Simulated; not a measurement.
**S_i (6-fold void) in SrAl2S4 (Cccm), charge −1**

How does the lattice of SrAl2S4 (Cccm) respond to S_i (6-fold void) at charge −1, and which states lie at the filling edge? The model is a cell of 56 host atoms with 1 S put in.

Main program and level: unnamed code; plane-wave PAW DFT, PBEsol; relaxation and single points of a defect supercell at fixed charge in a uniform background.

## (1) The structure

The cell holds 57 atoms: 8 Sr, 16 Al and 33 S. Its edges and angles: a = 14.695 Å, b = 11.978 Å, c = 11.937 Å, α = 75.8°, β = 52.2°, γ = 52.0°. It derives from SrAl2S4 (space group Cccm). Nearest the centre at fractional (0.111, 0.111, 0.889): S57 at 0.00 Å, S30 at 2.94 Å, S27 at 2.94 Å, Sr3 at 2.97 Å, Sr2 at 2.97 Å, S46 at 3.04 Å, S45 at 3.04 Å, S44 at 3.21 Å. The cell carries charge −1.

Screening for the image-charge correction: ε∞ = (5.15, 4.65, 4.64), ε0 = (9.32, 8.46, 7.92), from a response run on this crystal (DFPT, PBEsol) at that run's own cell.

The cell's shortest repeat is 11.8 Å.

The run is spin-polarised, with the moment locked to 1 μB.

## (2) Relaxing the atoms, PBEsol

Random displacements of about 0.05 Å break the site symmetry at the start, so that the relaxation can reach a distorted minimum if there is one. Forces are taken at one point at (¼, ¼, ¼). The cell holds 1 electron more than the neutral one, with a uniform background that keeps it neutral on the whole. The electron count is odd, so at least one spin is unpaired; this run locks the moment at 1 μB.

The input, qm1_M1.relax/input.yaml:

```yaml
crystal:
  lattice:
    - [0.0, 10.36681709, 10.41477452]
    - [5.91708563, 0.0, 10.41477452]
    - [5.91708563, 10.36681709, 0.0]
  atoms:
    - { symbol: Sr, position: [0.375, 0.875, 0.125] }
    - { symbol: Sr, position: [0.375, 0.875, 0.625] }
    - { symbol: Sr, position: [0.875, 0.375, 0.125] }
    - { symbol: Sr, position: [0.875, 0.375, 0.625] }
    - { symbol: Sr, position: [0.125, 0.625, 0.375] }
    - { symbol: Sr, position: [0.125, 0.625, 0.875] }
    - { symbol: Sr, position: [0.625, 0.125, 0.375] }
    - { symbol: Sr, position: [0.625, 0.125, 0.875] }
    - { symbol: Al, position: [0.11860939, 0.88139061, 0.11981368] }
    - { symbol: Al, position: [0.11860939, 0.88139061, 0.61981368] }
    - { symbol: Al, position: [0.61860939, 0.38139061, 0.11981368] }
    - { symbol: Al, position: [0.61860939, 0.38139061, 0.61981368] }
    - { symbol: Al, position: [0.38139061, 0.61860939, 0.38018632] }
    - { symbol: Al, position: [0.38139061, 0.61860939, 0.88018632] }
    - { symbol: Al, position: [0.88139061, 0.11860939, 0.38018632] }
    - { symbol: Al, position: [0.88139061, 0.11860939, 0.88018632] }
    - { symbol: Al, position: [0.36981368, 0.13018632, 0.36860939] }
    - { symbol: Al, position: [0.36981368, 0.13018632, 0.86860939] }
    - { symbol: Al, position: [0.86981368, 0.63018632, 0.36860939] }
    - { symbol: Al, position: [0.86981368, 0.63018632, 0.86860939] }
    - { symbol: Al, position: [0.13018632, 0.36981368, 0.13139061] }
    - { symbol: Al, position: [0.13018632, 0.36981368, 0.63139061] }
    - { symbol: Al, position: [0.63018632, 0.86981368, 0.13139061] }
    - { symbol: Al, position: [0.63018632, 0.86981368, 0.63139061] }
    - { symbol: S, position: [0.32363615, 0.67636385, 0.09106717] }
    - { symbol: S, position: [0.32363615, 0.67636385, 0.59106717] }
    - { symbol: S, position: [0.82363615, 0.17636385, 0.09106717] }
    - { symbol: S, position: [0.82363615, 0.17636385, 0.59106717] }
    - { symbol: S, position: [0.17636385, 0.82363615, 0.40893283] }
    - { symbol: S, position: [0.17636385, 0.82363615, 0.90893283] }
    - { symbol: S, position: [0.67636385, 0.32363615, 0.40893283] }
    - { symbol: S, position: [0.67636385, 0.32363615, 0.90893283] }
    - { symbol: S, position: [0.34106717, 0.15893283, 0.07363615] }
    - { symbol: S, position: [0.34106717, 0.15893283, 0.57363615] }
    - { symbol: S, position: [0.84106717, 0.65893283, 0.07363615] }
    - { symbol: S, position: [0.84106717, 0.65893283, 0.57363615] }
    - { symbol: S, position: [0.15893283, 0.34106717, 0.42636385] }
    - { symbol: S, position: [0.15893283, 0.34106717, 0.92636385] }
    - { symbol: S, position: [0.65893283, 0.84106717, 0.42636385] }
    - { symbol: S, position: [0.65893283, 0.84106717, 0.92636385] }
    - { symbol: S, position: [0.41743096, 0.91743096, 0.33256904] }
    - { symbol: S, position: [0.41743096, 0.91743096, 0.83256904] }
    - { symbol: S, position: [0.91743096, 0.41743096, 0.33256904] }
    - { symbol: S, position: [0.91743096, 0.41743096, 0.83256904] }
    - { symbol: S, position: [0.08256904, 0.08256904, 0.16743096] }
    - { symbol: S, position: [0.08256904, 0.08256904, 0.66743096] }
    - { symbol: S, position: [0.58256904, 0.58256904, 0.16743096] }
    - { symbol: S, position: [0.58256904, 0.58256904, 0.66743096] }
    - { symbol: S, position: [0.08256904, 0.58256904, 0.16743096] }
    - { symbol: S, position: [0.08256904, 0.58256904, 0.66743096] }
    - { symbol: S, position: [0.58256904, 0.08256904, 0.16743096] }
    - { symbol: S, position: [0.58256904, 0.08256904, 0.66743096] }
    - { symbol: S, position: [0.41743096, 0.41743096, 0.33256904] }
    - { symbol: S, position: [0.41743096, 0.41743096, 0.83256904] }
    - { symbol: S, position: [0.91743096, 0.91743096, 0.33256904] }
    - { symbol: S, position: [0.91743096, 0.91743096, 0.83256904] }
    - { symbol: S, position: [0.110877, 0.110877, 0.889123] }
  host:
    repeats: [1, 1, 1]
    atoms:
      - { symbol: Sr, position: [0.375, 0.875, 0.125] }
      - { symbol: Sr, position: [0.375, 0.875, 0.625] }
      # ... 54 more atoms of the perfect host
total_charge: -1
basis:
  ecutwfc: 420
  xc_grid: 2
hamiltonian:
  xc: pbesol
kpoints:
  mp_grid: { grid: [1, 1, 1], shift: [0.25, 0.25, 0.25] }
magnetization:
  spin_polarized: true
  initial_magnetization: 1
  spin_locking: { lock_magnetization: hard }
scf:
  occupations: { method: fixed }
  max_iter: 100
output:
  forces: true
  charged_corrections:
    epsilon: [5.15, 4.65, 4.64]
    static_epsilon: [9.32, 8.46, 7.92]
    defect_position: [0.110877, 0.110877, 0.889123]
relax:
  f_tol: 0.02
  max_steps: 80
  random_displacement: { amplitude: 0.05, seed: 675 }
checkpoint:
  write: "../qm1_M1.relax.run"
  compress: false
  write_wavefunctions: true
  write_every: 100000
```

The run is started by

```
dft run input.yaml --threads 4 --pin off --max-ram 7536MiB --backend cpu --events-out ev --progress --plain --runs-dir out
```

Numbers of over 12 decimals in the logs are rounded to 6 here.

Log:

```text
[... repeated set-up lines and file paths are left out, and long positions are rounded to six places ...]
Engine: dft, aarch64-unknown-linux-gnu
Pseudopotentials: kind: paw
Pseudopotential: Sr, paw, valence charge 10, recommended cutoff 420 eV (normal), Sr.paw
Pseudopotential: Al, paw, valence charge 3, recommended cutoff 420 eV (normal), Al.paw
Pseudopotential: S, paw, valence charge 6, recommended cutoff 420 eV (normal), S.paw
Functional definition: PBEsol
  exchange = pbesol_x
  correlation = pbesol_c
Crystal: 57 atoms, lattice volume = 1277.713 Å³
Basis set: ecut = 420 eV, 24919 PW (Γ), exchange–correlation on 200×162×160 points (8 copies of the dense FFT grid, shifted against one another)
Bands: 221, of which v1, the nominal top of the filled ones, is band 164 counted from 1 (163 counted from 0)
Symmetry: 1 space group operations
k-points: 1
Non-local potential: Sr, projectors of the file, l = 0: 3, l = 1: 2, l = 2: 2
Non-local potential: Al, projectors of the file, l = 0: 2, l = 1: 2, l = 2: 1
Non-local potential: S, projectors of the file, l = 0: 2, l = 1: 2, l = 2: 2
PAW form: soft (Blöchl's): semilocal exchange-correlation on the pseudo side does not see the compensation charge
PAW frozen core: Sr, regenerated for the run's functional, and the local potential with it (the file was generated under x = pbe(κ = 0.804, μ = 0.219515), c = pbe(β = 0.066725))
PAW frozen core: Al, regenerated for the run's functional, and the local potential with it (the file was generated under x = pbe(κ = 0.804, μ = 0.219515), c = pbe(β = 0.066725))
PAW frozen core: S, regenerated for the run's functional, and the local potential with it (the file was generated under x = pbe(κ = 0.804, μ = 0.219515), c = pbe(β = 0.066725))
PAW one-centre angular grid: Sr, 110 points (default); XC on 64 Gauss nodes
PAW one-centre angular grid: Al, 110 points (default); XC on 64 Gauss nodes
PAW one-centre angular grid: S, 110 points (default); XC on 64 Gauss nodes
Initial density: superposition of atomic densities (chi_scale 0.1, normalization cell, long waves kept (reshape's long-wave potential 0.09 eV rms))
Starting moments: Σ|m| = 1 μB on 57 of 57 sites
Initial wavefunctions: pseudopotential atomic-orbital guess
Functional: x = pbesol(κ = 0.804, μ = 0.123457), c = pbesol(β = 0.046)
SCF iter   1: F=—  HF=-65615.834981 eV  |F-HF|=—  |Δ(HF+E_count)|=         —  Δρ=1.92e-2 (↑1.83e-2 ↓1.92e-2)  dr2=2.89e1  dr2_m=1.50e-1  M=1.000 μB ∫|m|=1.015 μB  β_m=0.30  ethr=3.10e-3  ⟨swp⟩=8.0  Hψ=2044  notcnv=0  defer=106
preconditioner: auto → Resta (q_TF=auto, 2.174 Å⁻¹)  ε∞=4.0  [insulator: Δε(μ)=0.163 eV  Ē_g=9.663 eV  n_scr=192 (ndim 8)  ℏωp=16.8 eV  f_vac=0.000  ε∞_Penn≈4.0]
spin=Collinear: Resta preconditioning applied to the charge; magnetization (m = ρ↑ − ρ↓) channel mixes plain (no charge-response kernel on spin).
SCF iter   2: F=—  HF=-65610.493623 eV  |F-HF|=—  |Δ(HF+E_count)|=    5.34e0  Δρ=1.37e-2 (↑1.31e-2 ↓1.37e-2)  dr2=1.50e1  dr2_m=8.47e-2  M=1.000 μB ∫|m|=1.023 μB  β_m=0.65  ethr=3.10e-3  ⟨swp⟩=4.0  Hψ=795  notcnv=0  defer=110
SCF iter   3: F=—  HF=-65604.965080 eV  |F-HF|=—  |Δ(HF+E_count)|=    5.53e0  Δρ=2.27e-3 (↑2.17e-3 ↓2.27e-3)  dr2=3.03e-1  dr2_m=1.24e-3  M=1.000 μB ∫|m|=1.083 μB  β_m=0.78  ethr=3.10e-3  ⟨swp⟩=4.5  Hψ=942  notcnv=0  defer=109
SCF iter   4: F=—  HF=-65605.002245 eV  |F-HF|=—  |Δ(HF+E_count)|=   3.72e-2  Δρ=7.75e-4 (↑7.75e-4 ↓7.49e-4)  dr2=6.25e-2  dr2_m=1.15e-4  M=1.000 μB ∫|m|=1.093 μB  β_m=0.79  ethr=9.28e-5  ⟨swp⟩=4.0  Hψ=615  notcnv=0  defer=111
SCF iter   5: F=—  HF=-65605.009938 eV  |F-HF|=—  |Δ(HF+E_count)|=   7.69e-3  Δρ=2.27e-4 (↑2.19e-4 ↓2.27e-4)  dr2=5.83e-3  dr2_m=1.39e-5  M=1.000 μB ∫|m|=1.095 μB  β_m=0.90  ethr=1.91e-5  ⟨swp⟩=4.0  Hψ=646  notcnv=0  defer=111
SCF iter   6: F=—  HF=-65605.018125 eV  |F-HF|=—  |Δ(HF+E_count)|=   8.19e-3  Δρ=8.63e-5 (↑8.56e-5 ↓8.63e-5)  dr2=1.21e-3  dr2_m=1.09e-6  M=1.000 μB ∫|m|=1.095 μB  β_m=0.95  ethr=1.78e-6  ⟨swp⟩=3.5  Hψ=598  notcnv=0  defer=111
SCF iter   7: F=—  HF=-65605.020240 eV  |F-HF|=—  |Δ(HF+E_count)|=   2.11e-3  Δρ=4.04e-5 (↑3.40e-5 ↓4.04e-5)  dr2=1.58e-4  dr2_m=1.61e-6  M=1.000 μB ∫|m|=1.095 μB  β_m=0.97  ethr=3.71e-7  ⟨swp⟩=3.5  Hψ=652  notcnv=0  defer=111
SCF iter   8: F=—  HF=-65605.020514 eV  |F-HF|=—  |Δ(HF+E_count)|=   2.75e-4  Δρ=1.44e-5 (↑1.23e-5 ↓1.44e-5)  dr2=1.66e-5  dr2_m=2.93e-7  M=1.000 μB ∫|m|=1.095 μB  β_m=0.98  ethr=4.85e-8  ⟨swp⟩=2.0  Hψ=656  notcnv=0  defer=111
SCF iter   9: F=—  HF=-65605.020543 eV  |F-HF|=—  |Δ(HF+E_count)|=   2.86e-5  Δρ=7.18e-6 (↑4.07e-6 ↓7.18e-6)  dr2=1.89e-6  dr2_m=1.51e-7  M=1.000 μB ∫|m|=1.095 μB  β_m=0.98  ethr=3.06e-9  ⟨swp⟩=5.0  Hψ=1413  notcnv=0
SCF iter  10: F=—  HF=-65605.020544 eV  |F-HF|=—  |Δ(HF+E_count)|=   9.41e-7  Δρ=4.44e-6 (↑1.44e-6 ↓4.44e-6)  dr2=3.20e-7  dr2_m=7.28e-8  M=1.000 μB ∫|m|=1.095 μB  β_m=0.99  ethr=5.79e-10  ⟨swp⟩=3.5  Hψ=980  notcnv=0
SCF iter  11: F=-65605.020544 eV  HF=-65605.020544 eV  |F-HF|=2.40e-9  |Δ(HF+E_count)|=   9.38e-8  Δρ=2.69e-6 (↑6.99e-7 ↓2.69e-6)  dr2=9.12e-8  dr2_m=2.89e-8  M=1.000 μB ∫|m|=1.095 μB  ethr=9.77e-11  ⟨swp⟩=3.0  Hψ=816  notcnv=0
SCF 1 converged in 11 iterations: F = -65605.020544 eV  dr2 = 9.12e-8
  greatest PAW one-centre occupation: 0.986 electrons in one spin orbital (limit 2), on the Sr atom at site 5 (counted from 0), in its partial waves of l = 0
relax step   1: F+E_penalty+E_count = -65605.02054403 eV  Δ(F+E_penalty+E_count) = +0.000e0 eV  max|allowed force component| = 1.270e0 eV/Å  Δτ_max = 0.0000 Å  (11 SCF iters, dr2 threshold 1.00e-5 eV, accepted)
[... the SCF cycles and remarks between the steps are left out from here to the last step ...]
relax step   2: F+E_penalty+E_count = -65606.09356536 eV  Δ(F+E_penalty+E_count) = -1.073e0 eV  max|allowed force component| = 5.083e-1 eV/Å  Δτ_max = 0.1958 Å  (6 SCF iters, dr2 threshold 1.00e-4 eV, accepted)
relax step   3: F+E_penalty+E_count = -65606.24544155 eV  Δ(F+E_penalty+E_count) = -1.519e-1 eV  max|allowed force component| = 1.128e-1 eV/Å  Δτ_max = 0.1407 Å  (6 SCF iters, dr2 threshold 1.61e-5 eV, accepted)
relax step   4: F+E_penalty+E_count = -65606.27173631 eV  Δ(F+E_penalty+E_count) = -2.629e-2 eV  max|allowed force component| = 5.666e-2 eV/Å  Δτ_max = 0.0833 Å  (8 SCF iters, dr2 threshold 7.96e-7 eV, accepted)
relax step   5: F+E_penalty+E_count = -65606.27324140 eV  Δ(F+E_penalty+E_count) = -1.505e-3 eV  max|allowed force component| = 8.774e-2 eV/Å  Δτ_max = 0.0387 Å  (9 SCF iters, accepted)
relax step   6: F+E_penalty+E_count = -65606.27862884 eV  Δ(F+E_penalty+E_count) = -5.387e-3 eV  max|allowed force component| = 2.582e-2 eV/Å  Δτ_max = 0.0384 Å  (8 SCF iters, dr2 threshold 1.94e-6 eV, accepted)
SCF iter   1: F=—  HF=-65606.278665 eV  |F-HF|=—  |Δ(HF+E_count)|=         —  Δρ=1.77e-4 (↑1.61e-4 ↓1.77e-4)  dr2=1.15e-3  dr2_m=2.40e-5  M=1.000 μB ∫|m|=1.096 μB  β_m=0.30  ethr=4.70e-6  ⟨swp⟩=5.0  Hψ=1093  notcnv=0  defer=111
SCF iter   2: F=—  HF=-65606.278557 eV  |F-HF|=—  |Δ(HF+E_count)|=   1.08e-4  Δρ=1.26e-4 (↑1.15e-4 ↓1.26e-4)  dr2=5.50e-4  dr2_m=1.30e-5  M=1.000 μB ∫|m|=1.096 μB  β_m=0.64  ethr=3.51e-7  ⟨swp⟩=1.0  Hψ=458  notcnv=0  defer=110
SCF iter   3: F=—  HF=-65606.278477 eV  |F-HF|=—  |Δ(HF+E_count)|=   7.98e-5  Δρ=1.77e-5 (↑1.69e-5 ↓1.77e-5)  dr2=1.49e-5  dr2_m=2.34e-7  M=1.000 μB ∫|m|=1.096 μB  β_m=0.68  ethr=1.68e-7  ⟨swp⟩=2.0  Hψ=537  notcnv=0  defer=104
SCF iter   4: F=—  HF=-65606.279538 eV  |F-HF|=—  |Δ(HF+E_count)|=   1.06e-3  Δρ=5.05e-6 (↑4.22e-6 ↓5.05e-6)  dr2=1.00e-6  dr2_m=4.19e-8  M=1.000 μB ∫|m|=1.096 μB  β_m=0.82  ethr=4.55e-9  ⟨swp⟩=2.0  Hψ=647  notcnv=0  defer=104
SCF iter   5: F=—  HF=-65606.279538 eV  |F-HF|=—  |Δ(HF+E_count)|=   1.71e-7  Δρ=1.87e-6 (↑1.11e-6 ↓1.87e-6)  dr2=1.03e-7  dr2_m=1.04e-8  M=1.000 μB ∫|m|=1.096 μB  β_m=0.87  ethr=3.06e-11  ⟨swp⟩=4.5  Hψ=1418  notcnv=0
iter 6 did not close the SCF: its close was put off for a magnetic moment that had not settled (scf_convergence_deferred on its scf_iter line)
SCF iter   6: F=-65606.279538 eV  HF=-65606.279538 eV  |F-HF|=4.77e-9  |Δ(HF+E_count)|=   3.59e-8  Δρ=9.13e-7 (↑3.54e-7 ↓9.13e-7)  dr2=1.41e-8  dr2_m=3.26e-9  M=1.000 μB ∫|m|=1.096 μB  β_m=0.93  ethr=3.06e-11  ⟨swp⟩=3.5  Hψ=1090  notcnv=0
iter 7 did not close the SCF: its close was put off for a magnetic moment that had not settled (scf_convergence_deferred on its scf_iter line)
SCF iter   7: F=-65606.279538 eV  HF=-65606.279538 eV  |F-HF|=5.38e-10  |Δ(HF+E_count)|=   1.06e-8  Δρ=4.09e-7 (↑1.54e-7 ↓4.09e-7)  dr2=3.27e-9  dr2_m=6.59e-10  M=1.000 μB ∫|m|=1.096 μB  β_m=0.97  ethr=4.31e-12  ⟨swp⟩=2.0  Hψ=1175  notcnv=0
SCF iter   8: F=-65606.279538 eV  HF=-65606.279538 eV  |F-HF|=4.66e-10  |Δ(HF+E_count)|=   1.38e-9  Δρ=1.69e-7 (↑7.82e-8 ↓1.69e-7)  dr2=9.13e-10  dr2_m=1.04e-10  M=1.000 μB ∫|m|=1.096 μB  ethr=1.00e-12  ⟨swp⟩=1.0  Hψ=1121  notcnv=0
SCF 7 converged in 8 iterations: F = -65606.279538 eV  dr2 = 9.13e-10
relax step   7: F+E_penalty+E_count = -65606.27953816 eV  Δ(F+E_penalty+E_count) = -9.093e-4 eV  max|allowed force component| = 1.070e-2 eV/Å  Δτ_max = 0.0095 Å  (8 SCF iters, accepted)
NSCF: frozen V_eff on 1 k-points
the band table was solved once a step of the walk had ended and its energy, with any forces and stress, was formed, with the checks that follow a solve (2465 applications of the Hamiltonian). They found nothing against the state; [...]
SCF converged after 8 iterations
Stability checked in part: among states of this total moment the steps that led to this state did not find it unstable. No probe was made; neither looks for a lower state of another moment (fixed_total_moment; see scf.lower_state_search)
Magnetization: 1.0000 μB (164.0000 up, 163.0000 down)
Absolute magnetization: 1.0944 μB (∫|ρ↑−ρ↓|, with the PAW one-centre terms)
Spin contamination: 0.0031 ħ² per cell (⟨S²⟩ above its minimum at these occupations)
Per-site moments (μB) at R_I (Å): [(0.000425396, 1.264509), (-0.00298999, 1.152581), (-0.00298444, 1.152711), [... 54 left out ...]
Free energy (F): -65606.279538 eV
Harris-Foulkes:  -65606.279538 eV  (|F-HF|=4.66e-10)
Internal energy: -65606.279538 eV  (E = F + TS)
E sigma→0 (E₀):  -65606.279538 eV
Fermi energy:    6.208157 (↑ 5.986468, ↓ 6.208157) eV
--- Per-component energies (eV) ---
  E_band       = -923.313493
  E_kinetic    = 5910.128069
  E_local      = -10295.109434  (includes V_loc(G=0)·N_el)
  E_nonlocal   = 2733.926126
  E_hartree    = 2985.617723
  E_xc         = -5209.478472
  E_vxc        = -4685.838962  (∫ρ·V_xc dr)
  E_paw        = -47712.271421  (= ΣΔE_a)
  E_vpaw       = -557.654745  (= ΣTr[D̂ρ^β])
  E_aug_tail   = 0.000001  (compensation charges beyond the density's cutoff)
  E_ewald      = -14022.517461
  E_core_change = 3.425331  (= ΣΔE_core)
  E_smearing   = -0.000000  (= −TS)
  E_closure    = -0.000000  (closes the sum)
  E_deformation_potential = -12.469375  (in the stress; not in F)
  Σ components = -65606.279538   (vs F -65606.279538, Δ=0.00e0)
--- Forces (eV/Å), atoms counted from 1 ---
  atom   1  Sr    -0.00040001    -0.00013094     0.00068579
  atom   2  Sr    -0.00399519     0.00296560    -0.00108583
  atom   3  Sr     0.00339175     0.00301735    -0.00101995
  [... 12 atoms left out ...]
  atom  16  Al     0.00174055    -0.00046300    -0.00373435
  [... 10 atoms left out ...]
  atom  27  S     -0.00076183    -0.00218820    -0.00493711
  [... 2 atoms left out ...]
  atom  30  S     -0.00091654    -0.00151073     0.00213884
  [... 11 atoms left out ...]
  atom  42  S     -0.00144366    -0.00012432    -0.00698329
  [... 1 atom left out ...]
  atom  44  S      0.00082386     0.00161940    -0.00290290
  atom  45  S     -0.00136439    -0.00386989     0.00531344
  atom  46  S     -0.00356849    -0.00236833     0.00048762
  [... 10 atoms left out ...]
  atom  57  S      0.00311599     0.00611297     0.00158104
  max |Σ_I F_I| component: 1.05e-5 eV/Å
--- Charged-cell corrections in eV (Makov–Payne, q = -1.000 e, ε = [9.320, 8.460, 7.920]) ---
  F (periodic)     = -65606.279538  (uncorrected; the corrections below are reported, never added to it)
  E_corr1          = +0.223219  (monopole, q²α_M/2ε̄L, of the cell on which ε is isotropic)
  F Makov-Payne    = -65606.056319  (F + E_corr1; no measured alignment; for a localised charge, not one spread in a band: unchecked)
  no potential alignment in this run, which stands beside a crystal: run the host's input off dft write-host-input, and read the two finished runs by dft place-levels (neither reads a slab, a wire or a sheet, whose cell leaves a vacuum)
--- Band table (eV) ---
  k-point 0 ↑: bands = ["-28.9431", "-28.9367", "-28.9361", "-28.9356", [... 213 left out ...] "10.9054", "10.9510", "10.9927", "11.0162"]
  k-point 0 ↓: bands = ["-28.9429", "-28.9366", "-28.9359", "-28.9354", [... 213 left out ...] "10.9098", "10.9560", "11.0000", "11.0266"]
--- Relaxed structure (7 steps of the walk, 7 accepted, 0 SCFs on fresh bases) ---
  F+E_penalty+E_count = -65606.27953816 eV   max|allowed force component| = 1.070e-2 eV/Å
  atoms:
    - { symbol: Sr, position: [0.376096, 0.873357, 0.127701] }
    - { symbol: Sr, position: [0.360122, 0.889221, 0.639440] }
    - { symbol: Sr, position: [0.888132, 0.361387, 0.111720] }
    [... 12 atoms left out ...]
    - { symbol: Al, position: [0.880694, 0.120830, 0.881198] }
    [... 10 atoms left out ...]
    - { symbol: S, position: [0.810876, 0.177092, 0.099307] }
    [... 2 atoms left out ...]
    - { symbol: S, position: [0.175985, 0.812330, 0.914010] }
    [... 11 atoms left out ...]
    - { symbol: S, position: [0.422638, 0.913042, 0.836958] }
    [... 1 atom left out ...]
    - { symbol: S, position: [0.909728, 0.425411, 0.829147] }
    - { symbol: S, position: [0.085390, 0.077740, 0.174569] }
    - { symbol: S, position: [0.077409, 0.085942, 0.661757] }
    [... 10 atoms left out ...]
    - { symbol: S, position: [0.123573, 0.126889, 0.873970] }
```

It took 3.3 min on 4 threads of Arm Neoverse V1, shared host; peak memory 3.1 GiB.

The steps of the relaxation:

| step | energy less that of the first step (eV) | largest force component (eV/Å) |
| --- | --- | --- |
| 1 | 0.0000 | 1.2697 |
| 2 | -1.0730 | 0.5083 |
| 3 | -1.2249 | 0.1128 |
| 4 | -1.2512 | 0.0567 |
| 5 | -1.2527 | 0.0877 |
| 6 | -1.2581 | 0.0258 |
| 7 | -1.2590 | 0.0107 |

The atoms that moved most (Å, from the sites as typed, ahead of the random displacement, the mean shift of all atoms taken out):

| atom | dx | dy | dz | length |
| --- | --- | --- | --- | --- |
| S57 | -0.001 | -0.026 | 0.300 | 0.301 |
| Sr3 | -0.165 | -0.002 | -0.004 | 0.165 |
| Sr2 | 0.164 | -0.005 | -0.006 | 0.164 |
| S27 | 0.047 | -0.047 | -0.125 | 0.142 |
| S34 | -0.059 | -0.050 | 0.117 | 0.140 |
| S30 | -0.043 | 0.048 | -0.121 | 0.137 |
| S38 | 0.052 | 0.053 | 0.107 | 0.130 |
| S44 | 0.021 | -0.116 | 0.003 | 0.118 |

The largest force component ends at 0.0107 eV/Å, within the tolerance of 0.02 eV/Å. The energy fell by 1.26 eV, counted from the randomly displaced start.

Neighbours of S57 at the end:

| atom | distance (Å) |
| --- | --- |
| Sr2 | 2.794 |
| Sr3 | 2.794 |
| S44 | 3.197 |
| S46 | 3.200 |
| S42 | 3.220 |
| S45 | 3.231 |
| S34 | 3.300 |
| S38 | 3.305 |
| S27 | 3.309 |
| S30 | 3.318 |

(Part 1 of 2 ends here.)

[Logs are printed without paths, hosts, clocks, repeated set-up lines and the standing remarks that a program may print on its own settings, such as how far it seeks lower states.]

[Hosts, paths, dates, database ids (printed as entryN), source tags and the programs' standing remarks are cut or masked in the printed files.]

[A defect's name tells the site on which it was built; relaxed atoms can leave that site.]

[For some hosts the program warned that the k-mesh of the response run may be too coarse for force constants and the static dielectric constant; such warnings are not shown here.]
